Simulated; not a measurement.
# Li_Mg in LiMgVO4 (Cmcm), charge −1, part 2 of 2

One charge state (−1) of a antisite in LiMgVO4 (Cmcm), run in a cell of 56 host atoms with 1 Mg taken out and 1 Li put in.

Plane-wave PAW DFT, PBEsol; relaxation and single points of a defect supercell at fixed charge in a uniform background.

So far: The starting structure; Relaxation, PBEsol.

## 3. Single point on the relaxed structure

Level of this step: plane-wave PAW DFT, PBEsol; single point of a charged defect supercell on the structure relaxed with PBEsol.

Defect states can disperse in a cell of this size, so the energy is taken again at a 2×2×2 shifted mesh, on the relaxed structure. This run also reports how far each state near the gap is spread.

The sampling is now a 2×2×2 shifted mesh.

The input, qm1.point/input.yaml:

```yaml
crystal:
  checkpoint: "../qm1.relax.run"
  host: checkpoint
total_charge: -1
basis:
  ecutwfc: 420
  xc_grid: 2
hamiltonian:
  xc: pbesol
kpoints:
  mp_grid: { grid: [2, 2, 2], shift: [0.5, 0.5, 0.5] }
scf:
  occupations: { method: fermi_dirac, width: 0.01 }
  max_iter: 80
output:
  forces: true
  eigenvalues: true
  charged_corrections:
    epsilon: [3.63, 3.69, 3.6]
    static_epsilon: [12.15, 8.58, 7.38]
    defect_position: [0.25, 0.75, 0.75]
  eigenstates: { localisation: true }
  populations: true
  band_densities: [{ bands: [v1, v1] }, { bands: [c1, c1] }]
  write_density: true
  write_potential: true
  volumetric_format: npy
checkpoint:
  read: "../qm1.relax.run"
  write: "../qm1.point.run"
  compress: false
  write_wavefunctions: false
  write_every: 100000
```

On the command line:

```console
$ dft run input.yaml --threads 4 --pin off --max-ram 7536MiB --backend cpu --events-out ev --progress --plain --runs-dir out
```

Numbers of over 12 decimals in the logs are rounded to 6 here.

Output:

```text
[...]
crystal.checkpoint: the structure is that of <dir>, a `relax` run, at its step 5: its result, under pbesol at a charge of -1 e; 56 atoms read, 0 with a starting moment; crystal.structure_sha256 for this input is
[...]
Crystal: 56 atoms, lattice volume = 599.453 Å³
Basis set: ecut = 420 eV, 11639 PW (Γ), exchange–correlation on 144×120×144 points (8 copies of the dense FFT grid, shifted against one another)
Bands: 253, of which v1, the nominal top of the filled ones, is band 197 counted from 1 (196 counted from 0)
Symmetry: 1 space group operations
[...]
k-points: 4 of 8 (time reversal used)
[...]
Stability of the state it starts from, as read at its close in the unpolarized treatment: not read negative (Ritz values of 1 − χ₀K, real part plus size of imaginary part, from 1.0 to 1.2, by its mixing steps under no symmetry)
[...]
iter 1 solved again at ethr=1.34e-7 eV; its pass at ethr=3.10e-3 eV (dr2=5.28e-4 eV) is discarded
[...]
SCF iter   7: F=-56293.392564 eV  HF=-56293.392564 eV  |F-HF|=3.21e-8  |Δ(HF+E_count)|=   7.02e-8  Δρ=3.02e-6  dr2=6.57e-8  ethr=2.54e-11  ⟨swp⟩=7.5  Hψ=5735  notcnv=0
SCF 1 converged in 7 iterations: F = -56293.392564 eV  dr2 = 6.57e-8
[...]
SCF converged after 7 iterations
Free energy (F): -56293.392564 eV
[...]
Internal energy: -56293.392564 eV  (E = F + TS)
E sigma→0 (E₀):  -56293.392564 eV
Fermi energy:    6.828894 eV
[...]
--- Forces (eV/Å), atoms counted from 1 ---
  atom   1  Li     0.00168940     0.01534205     0.00593569
  atom   2  Li    -0.00109746    -0.00257228    -0.00285611
  [... 5 atoms left out ...]
  atom   8  Li    -0.00204750    -0.00112649     0.01428462
  atom   9  Mg     0.00141157    -0.00895174     0.00295779
  [... 2 atoms left out ...]
  atom  12  Mg     0.00111779     0.00704713    -0.00604591
  [... 1 atom left out ...]
  atom  14  Li     0.00018586    -0.00474531    -0.00032997
  [... 11 atoms left out ...]
  atom  26  O     -0.00322386     0.00137391     0.00208322
  [... 3 atoms left out ...]
  atom  30  O     -0.00383589    -0.00726036     0.00429168
  [... 3 atoms left out ...]
  atom  34  O      0.00115234     0.00426413    -0.00322838
  [... 7 atoms left out ...]
  atom  42  O      0.00136303    -0.00044937    -0.00459952
  [... 5 atoms left out ...]
  atom  48  O     -0.00141915     0.00092345     0.00262686
  [... 3 atoms left out ...]
  atom  52  O      0.00196643    -0.00366495    -0.00151295
  [... 4 atoms left out ...]
  max |Σ_I F_I| component: 1.35e-6 eV/Å
[...]
F Makov-Payne    = n/a  (the rows are of the electrons' constant alone; dft place-levels tells what screens the charge)
[...]
--- Band table (eV) ---
[...]
[... further k-points left out ...]
--- Löwdin populations: 56 sites ---
  site symbol       q [e]
     0     Li      2.2951
     1     Li      2.2893
  [... 5 atoms left out ...]
     7     Li      2.2886
     8     Mg      8.4026
  [... 2 atoms left out ...]
    11     Mg      8.4026
  [... 1 atom left out ...]
    13     Li      2.2870
  [... 11 atoms left out ...]
    25      O      6.6760
  [... 3 atoms left out ...]
    29      O      6.8351
  [... 3 atoms left out ...]
    33      O      6.8350
  [... 7 atoms left out ...]
    41      O      6.6756
  [... 5 atoms left out ...]
    47      O      6.8358
  [... 3 atoms left out ...]
    51      O      6.8357
  [... 4 atoms left out ...]
  spilling = 0.005581 (of n_electrons = 394.000000)
--- Band densities, each state counted as filled ---
  window                                       electrons  max residual (eV)  cut levels
  bands: [v1, v1]                               2.000000             1.2e-9           0
  bands: [c1, c1]                               2.000000             1.8e-5           0
```

Wall time 47 s (4 threads of Arm Neoverse V1, shared host); peak memory 3 GiB; 3 min of CPU time.

The column dr2 measures how far the density is from self-consistency, as an energy; F and HF (Harris–Foulkes) agree once it is small.

Under PBEsol at a 2×2×2 shifted mesh the largest force component on this structure is 0.03 eV/Å.

From eigenstates.tsv, first k-point; energies on the run's zero. The participation number counts the atoms that a state is spread over, of 56; bands count from 0.

| spin | band | energy (eV) | occupation | participation | largest share on | share |
| --- | --- | --- | --- | --- | --- | --- |
| both | 191 | 4.622 | 2.00 | 18.5 | O34 | 0.10 |
| both | 192 | 4.703 | 2.00 | 21.1 | O41 | 0.08 |
| both | 193 | 4.786 | 2.00 | 31.9 | O37 | 0.05 |
| both | 194 | 4.818 | 2.00 | 32.5 | O42 | 0.05 |
| both | 195 | 4.974 | 2.00 | 17.8 | O55 | 0.09 |
| both | 196 | 5.076 | 2.00 | 17.2 | O28 | 0.10 |
| both | 197 | 8.583 | 0.00 | 9.3 | V24 | 0.21 |
| both | 198 | 8.708 | 0.00 | 5.5 | V24 | 0.30 |
| both | 199 | 8.713 | 0.00 | 6.5 | V24 | 0.27 |
| both | 200 | 8.781 | 0.00 | 14.4 | V23 | 0.13 |
| both | 201 | 8.806 | 0.00 | 7.8 | V20 | 0.24 |

Under PBEsol at the first k-point of a 2×2×2 shifted mesh, the highest filled state is spread over 17 of 56 atoms, and the lowest empty one, 3.51 eV above it, is spread over 9 of 56 atoms.

Valence electrons by atom (Löwdin), nearest atoms first, with the excess over far atoms of the same element, which can also hold differences between inequivalent host sites (the log counts sites from 0):

| atom | distance from the centre (Å) | electrons | excess |
| --- | --- | --- | --- |
| Li14 | 0.00 | 2.287 | -0.008 |
| O26 | 2.11 | 6.676 | -0.190 |
| O42 | 2.11 | 6.676 | -0.190 |
| O52 | 2.19 | 6.836 | -0.030 |
| O30 | 2.19 | 6.835 | -0.031 |
| O34 | 2.20 | 6.835 | -0.031 |
| O48 | 2.20 | 6.836 | -0.030 |
| Mg12 | 3.08 | 8.403 | -0.006 |

Smooth density of the highest filled band in the bc plane at fractional x = 0.250, through the centre, with atoms of Mg and Li and V and O within 0.45 Å of it.

Ten steps, logarithmic in the rise over the least value, from '_' (0.00 × 1e-2 Å⁻³) to '@' (8.13 × 1e-2 Å⁻³), each cell a mean:
```
____--====::__..----::____--**##++::::==++==::
--==::----::____......______==**++--....::--::
--++::__....__________________::--::..____....
----..__________....____..________....::------
####==::______..::==----==::..______..::==##%%
@@@@**--..____..--**%%##%%**--..______::==##@@
++**++--..______::++%%@@@@%%++::..______::==**
::..::::..______..::++++++**==::..________..::
__________________::--::..........::..________
____________::::..::++==......__..--====::____
__..::::____::====::::::::====--..--**##++::__
__..--==::__..====--..__::==****==..++****==..
__..--====::__::----..____--**##**--::==++++::
====::::--::____......______==****==....----::
==++::__....__________________::==--..__..::::
----..______________......________........::--
##++::____________..::====::________....::==++
##**--..________..::++##%%++::..______..--**%%
**==::..__________::**####++--..________..==**
--::______________..--++++--......________..::
__________________::==--::::____..::::________
____________..::..::++==::::::__..==++==..____
__..::::..__::----::::::--====--..==**##++..__
__..--==--....--==--..__::++**++--::++##**==__
```
Columns run along b (8.4 Å), rows up along c (10.2 Å). Atoms in or near the plane, at fractional coordinates: Mg at (0.75, 0.25), Li at (0.75, 0.75), V at (0.45, 0.05), V at (0.45, 0.55), V at (0.05, 0.45), V at (0.05, 0.95), O at (0.99, 0.26), O at (0.00, 0.76), O at (0.51, 0.24), O at (0.50, 0.74).

Smooth density of the lowest empty band in the bc plane at fractional x = 0.250, through the centre, with atoms of Mg and Li and V and O within 0.45 Å of it.

Ten steps, logarithmic in the rise over the least value, from '_' (0.000 Å⁻³) to '@' (0.075 Å⁻³), each cell a mean:
```
%%**..______________..====..________________==
##**--::____________________....__________::--
****++::..____________________..__________..--
..::....____________________________________..
..________________..::..__________________..::
==--______________..====..________________..::
----..______________..----..__________________
__....__________________....__________________
________________::--====::____________________
______________..::==****==::__________....____
..______________..::**##==..__________..____::
**==______________..++##++..______________::++
@@%%::______________..--::________________..**
@@%%==::________________________________..--**
%%##++--..________________________________--**
==--______________......__________________..::
..________________..----..______________..::--
++--______________..==++--________..______..==
++==..______________..--==::..______________..
::::..________________..::::..________________
__....__________::--****==..__________________
______________..--++%%%%##==..________________
..______________..--%%@@**::..______________..
++--______________..**@@##::______________..--
```
Columns run along b (8.4 Å), rows up along c (10.2 Å). Atoms in or near the plane, at fractional coordinates: Mg at (0.75, 0.25), Li at (0.75, 0.75), V at (0.45, 0.05), V at (0.45, 0.55), V at (0.05, 0.45), V at (0.05, 0.95), O at (0.99, 0.26), O at (0.00, 0.76), O at (0.51, 0.24), O at (0.50, 0.74).

Electrostatic potential energy in the bc plane at fractional x = 0.250, through the centre, with atoms of Mg and Li and V and O within 0.45 Å of it. With pseudopotentials it is smooth inside the atoms' cores, unlike the true potential.

Ten even steps from '0' (-35 eV) to '9' (12 eV), each cell a mean:
```
23589999998888899999973
12268999999999999999972
21258999999999999999985
43468999999999998999985
04788999996689975579950
01799999971028973147960
23899999982005985237996
98999998765226998778999
99999998522368999999999
99999998521137999999999
99999999732126999999999
67899999875347899999887
23589999998888899999873
12268999999999889999962
21258999999999989999984
43468999999999877789986
15788999996579851158840
02899999982016840005840
13899999984003872004884
88999998765325987446899
99999998522368999888999
99999998521137999999999
99999999742126899999899
67899999875447899999887
```
Columns run along b (8.4 Å; values clipped at the 3rd and 97th percentile), rows up along c (10.2 Å). Atoms in or near the plane, at fractional coordinates: Mg at (0.75, 0.25), Li at (0.75, 0.75), V at (0.45, 0.05), V at (0.45, 0.55), V at (0.05, 0.45), V at (0.05, 0.95), O at (0.99, 0.26), O at (0.00, 0.76), O at (0.51, 0.24), O at (0.50, 0.74).

From the caveats of place-levels on the PBEsol run of this state at a 2×2×2 shifted mesh, each cut to its opening words:

- charge −1: it parts from the run at its places by a charge that spreads by about 3.6 Å along one vector (1.3 Å or more is wide), by its potential at epsilon [3.63, 3.69, [...]
- charge −1: its alignment with the host at atomic sites is doubtful: the mean over the far sites moves by +0.0788 eV from their farther parts to their nearer, more than [...]

## 4. What came out

```
charge                                                                 : −1
total moment                                                           : none, the run has no spin polarisation
energy gained in the first finished relaxation of this state as set up : 1.55 eV, from the randomly displaced start
largest displacement from the ideal sites                              : 0.07 Å
neighbours of Li14                                                     : O 2.11, O 2.11, O 2.19, O 2.19, O 2.20, O 2.20 Å
move of Li14 off its site                                              : 0.00 Å
highest filled state at the first k-point                              : spread over 17 of 56 atoms
lowest empty state at the first k-point                                : 3.51 eV above it, spread over 9 of 56 atoms
```

What this shows: At charge −1 the cell relaxes by 1.55 eV from its start (a figure that depends in part on that start) in its first finished relaxation; after the last one (PBEsol) atoms stand up to 0.07 Å from the ideal sites; at the first k-point the highest filled state is spread over 17 of 56 atoms and the lowest empty one lies 3.51 eV above it. place-levels (PBEsol) holds charge −1 at 0 μB, and puts (0/−1) at 0.07 eV above the valence top, with a gap of 3.41 eV. The energy fell by 1.548 eV from the randomly displaced start; against the sites as typed, O48 ends farthest off, by 0.07 Å, once the mean shift is taken out. Against a neutral run at the same places, place-levels reads the difference in charge as wide (3.62 Å where it is widest against the cell, wide from 1.30 Å); the carrier so read can be that of either run. Keep in mind: the images are only 8.4 Å apart; PBEsol makes the gap too small and tends to spread out bound carriers.

[Logs are printed without paths, hosts, clocks, repeated set-up lines and the standing remarks that a program may print on its own settings, such as how far it seeks lower states.]

[Hosts, paths, dates, database ids (printed as entryN), source tags and the programs' standing remarks are cut or masked in the printed files.]

[A defect's name tells the site on which it was built; relaxed atoms can leave that site.]

[For some hosts the program warned that the k-mesh of the response run may be too coarse for force constants and the static dielectric constant; such warnings are not shown here.]
